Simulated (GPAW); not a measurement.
**Energy-loss spectra of GaAs at finite momentum**

What would EELS show for GaAs at finite q?

Method: DFT, LDA, plane-wave PAW (GPAW data sets), scalar-relativistic, RPA, finite momentum transfer, in GPAW 26.7.0.

## Step 1: The starting structure

It takes space group F-43m (No. 216, cubic). The conventional cell has a = 5.654 Å, b = 5.654 Å, c = 5.654 Å, α = 90.00°, β = 90.00°, γ = 90.00°. Nearest to As lie 4 Ga at 2.45 Å. Nearest to Ga lie 4 As at 2.45 Å. Farther neighbours are not listed.

Structure file:

```cif
data_structure
_symmetry_space_group_name_H-M 'P 1'
_symmetry_Int_Tables_number 1
_cell_length_a 3.9978
_cell_length_b 3.9978
_cell_length_c 3.9978
_cell_angle_alpha 60.000
_cell_angle_beta 60.000
_cell_angle_gamma 60.000
_cell_volume 45.18
loop_
_atom_site_label
_atom_site_type_symbol
_atom_site_fract_x
_atom_site_fract_y
_atom_site_fract_z
_atom_site_occupancy
As1 As 0.75000 0.75000 0.75000 1
Ga2 Ga 0.00000 0.00000 0.00000 1
```

## Step 2: Bands for the response

The response needs many more empty bands than the density does.

This step: DFT, LDA, plane-wave PAW (GPAW data sets), scalar-relativistic, bands at fixed density (GPAW 26.7.0).

Contents of nscf.py:

```python
from ase.dft.bandgap import bandgap
from gpaw import GPAW, FermiDirac

calc = GPAW('gs.gpw').fixed_density(kpts={'size': (11, 11, 11), 'gamma': True}, nbands=45, convergence={'bands': 39},
                                    occupations=FermiDirac(0.001), txt='nscf.txt')
print('gap (eV)', bandgap(calc, output=None)[0])
print('direct gap (eV)', bandgap(calc, direct=True, output=None)[0])
print('top band over the Fermi level (eV)', min(calc.get_eigenvalues(kpt=k)[38] for k in range(len(calc.get_ibz_k_points()))) - calc.get_fermi_level())
calc.write('full.gpw', mode='all')
```

Command:

```sh
> OMP_NUM_THREADS=1 python nscf.py
```

Numbers of over 12 decimals in the logs are rounded to 6 here.

What it wrote:

```text
Diagonalizing LCAO Hamiltonian
Converting LCAO to pw mode
convergence criteria:
- Maximum integral of absolute [eigenst]ate change: 4e-08 eV^2 / valence electron
maximum number of iterations: 150

SCF iterations
|iter     |      energy | eigst |  dens |
|iter:   1||             | +4.06 |       |
|iter:   2||             | +2.66 |       |
|iter:   3||             | +1.63 |       |
[...]
|iter:  14||             | -6.58 |       |
|iter:  15||             | -7.05 |       |
|iter:  16||             | -7.43c|       |
SCF steps: 16
  __  _  _
 | _ |_)|_||  |
 |__||  | ||/\| - 26.7.0

Versions:
  Python: 3.12.14
  ASE:    3.29.0
  Numpy:  2.5.5
  Scipy:  1.18.1
  Libxc:  7.0.0

Input parameters:
  mode=PW(ecut=500.0),
  convergence={'bands': 39},
  gpts=array([21, 21, 21]),
  kpts=MonkhorstPack(size=(11, 11, 11), gamma=True),
  maxiter=150,
  nbands=45,
  occupations=Occupations(name='fermi-dirac', width=0.001, fixmagmom=False),
  parallel={},
  xc=XC(name='LDA')

--- standard output ---
gap (eV) 0.361257
direct gap (eV) 0.361257
top band over the Fermi level (eV) 38.596760
```

Elapsed: 81 s, on 1 thread of Arm Neoverse V1, shared host; peak memory 0.19 GiB.

Numbers from this step:

| Item | Value |
| --- | --- |
| gap on the k-mesh | 0.3613 eV |
| direct gap on the mesh | 0.3613 eV |

## Step 3: Loss at finite momentum

At finite momentum transfer the loss function −Im 1/ε shows plasmons and single-particle transitions.

This step: DFT, LDA, plane-wave PAW (GPAW data sets), scalar-relativistic, RPA, finite momentum transfer (GPAW 26.7.0).

Contents of eels.py:

```python
import numpy as np
from gpaw.response.df import DielectricFunction

df = DielectricFunction('full.gpw', frequencies={'type': 'nonlinear', 'domega0': 0.03, 'omega2': 8},
                        ecut=50,
                        eta=0.15,
                        nbands=39,
                        txt='df.txt')
for i, q_c in enumerate([[0.0909090909, 0.0000000000, 0.0000000000], [0.1818181818, 0.0000000000, 0.0000000000], [0.2727272727, 0.0000000000, 0.0000000000], [0.3636363636, 0.0000000000, 0.0000000000], [0.4545454545, 0.0000000000, 0.0000000000]]):
    df.get_eels_spectrum(xc='RPA', q_c=np.array(q_c), filename=f'eels_{i}.csv')
```

Command:

```sh
> OMP_NUM_THREADS=1 python eels.py
```

What it wrote:

```text
Using integrator: PointIntegrator
NonLinearFrequencyDescriptor(from 0.000 to 55.235 eV, 478 points)
Nonperiodic BCs:  [False False False]
Using integrator: PointIntegrator
NonLinearFrequencyDescriptor(from 0.000 to 55.235 eV, 478 points)
Nonperiodic BCs:  [False False False]

Calculating chi0 body with:
    Ground state adapter containing:
    Number of spins: 1
    Number of kpoints: 1331
    Number of irreducible kpoints: 56
    Number of completely occupied states: 4
    Number of partially occupied states: 4

    Linear response parametrization:
    q_c: [0.0909090909, 0.0, 0.0]
    Number of frequency points: 478
    Planewave cutoff: 50.0
    Number of bands: 39
    Number of planewaves: 36
    Broadening (eta): 0.15

Integrating chi0 body.

Symmetries of q_c:
    Direct symmetries (Uq -> q): 6
    Indirect symmetries (TUq -> q): 0
In total 6 allowed symmetries.

286 groups of equivalent kpoints. 78.512397% reduction.

Integral kind: spectral function
```

Elapsed: 60 s, on 1 thread; peak memory 0.23 GiB.

Numbers from this step:

```
centre of weight of the strongest loss peak in the window : 16.71 eV
```

The momentum lies along (-0.58, 0.58, 0.58); sum at mesh points, not converged in k. The loss function −Im 1/ε(q,E) by energy loss; read off at these points:

```csv
energy loss (eV),q = 0.17 Å⁻¹,q = 0.35 Å⁻¹,q = 0.52 Å⁻¹,q = 0.70 Å⁻¹,q = 0.87 Å⁻¹
0.0,0,0,0,0,0
1.0,0.00279,0.00179,0.00147,0.00133,0.00121
2.0,0.0154,0.00618,0.00390,0.00356,0.00330
3.0,0.0502,0.0341,0.0169,0.0144,0.0127
4.0,0.0513,0.0509,0.0455,0.0323,0.0259
5.0,0.0791,0.0740,0.0650,0.0579,0.0532
6.0,0.112,0.0919,0.100,0.0905,0.0839
7.0,0.129,0.136,0.124,0.106,0.0941
8.0,0.189,0.200,0.160,0.148,0.139
9.0,0.284,0.222,0.200,0.195,0.158
10.0,0.312,0.389,0.311,0.229,0.218
11.0,0.458,0.379,0.350,0.360,0.299
12.0,0.565,0.511,0.518,0.411,0.348
13.0,0.876,0.814,0.635,0.600,0.522
14.0,1.54,1.22,0.980,0.727,0.614
15.0,2.34,1.98,1.35,1.05,0.760
16.0,2.88,2.86,2.23,1.52,0.999
16.3,3.48,3.02,2.27,1.45,1.19
17.0,3.18,3.08,2.63,1.90,1.36
17.8,2.74,3.10,3.19,2.30,1.60
18.0,2.54,2.95,2.99,2.39,1.57
18.3,2.44,2.69,2.73,2.66,1.71
19.0,1.84,1.94,2.09,2.17,1.76
20.0,1.12,1.20,1.51,2.06,1.90
21.0,0.713,0.874,1.07,1.52,1.84
22.0,0.504,0.595,0.790,1.13,1.71
23.0,0.378,0.459,0.619,0.868,1.30
24.0,0.311,0.386,0.442,0.586,0.776
25.0,0.284,0.308,0.353,0.420,0.539
26.0,0.273,0.275,0.299,0.332,0.406
27.0,0.223,0.200,0.185,0.196,0.247
28.0,0.197,0.176,0.156,0.157,0.184
29.0,0.137,0.134,0.124,0.131,0.153
30.0,0.0944,0.0927,0.0965,0.110,0.132
31.0,0.0771,0.0760,0.0854,0.0976,0.108
32.0,0.0648,0.0684,0.0747,0.0893,0.103
33.0,0.0624,0.0723,0.0772,0.0837,0.102
34.0,0.0800,0.0802,0.0805,0.0816,0.0878
35.0,0.0569,0.0657,0.0723,0.0802,0.0896
36.0,0.0400,0.0444,0.0559,0.0639,0.0743
```

The loss function −Im 1/ε(q,E) (q = 0.17 Å⁻¹) has its highest peak at 16.3 eV.

## Step 4: Outcome

```json
{
 "centre of weight of the strongest loss peak in the window (loss at finite momentum, q = 0.17 per Å)": "16.7 eV"
}
```

**Reading.** At q = 0.17 Å⁻¹ the loss function has distinct maxima near 15.3 eV and 16.3 eV. Loss at finite momentum: the centre of weight of the main loss peak, taken over the points above half height, moves from 16.7 eV at q = 0.17 Å⁻¹ to 19.9 eV at 0.87 Å⁻¹. Heights and fine structure depend on the k-mesh and the broadening typed. The window ends at 36 eV, and stronger loss can lie above it. Excitons are missing, and the LDA gap sets the onset of loss too low as a rule.

[Machine, clock and banner lines and Python warnings are left out of the logs.]

[Logs are printed without paths, hosts, clocks, repeated set-up lines and the standing remarks that a program may print on its own settings, such as how far it seeks lower states.]

[Hosts, paths, dates, database ids (printed as entryN), source tags and the programs' standing remarks are cut or masked in the printed files.]
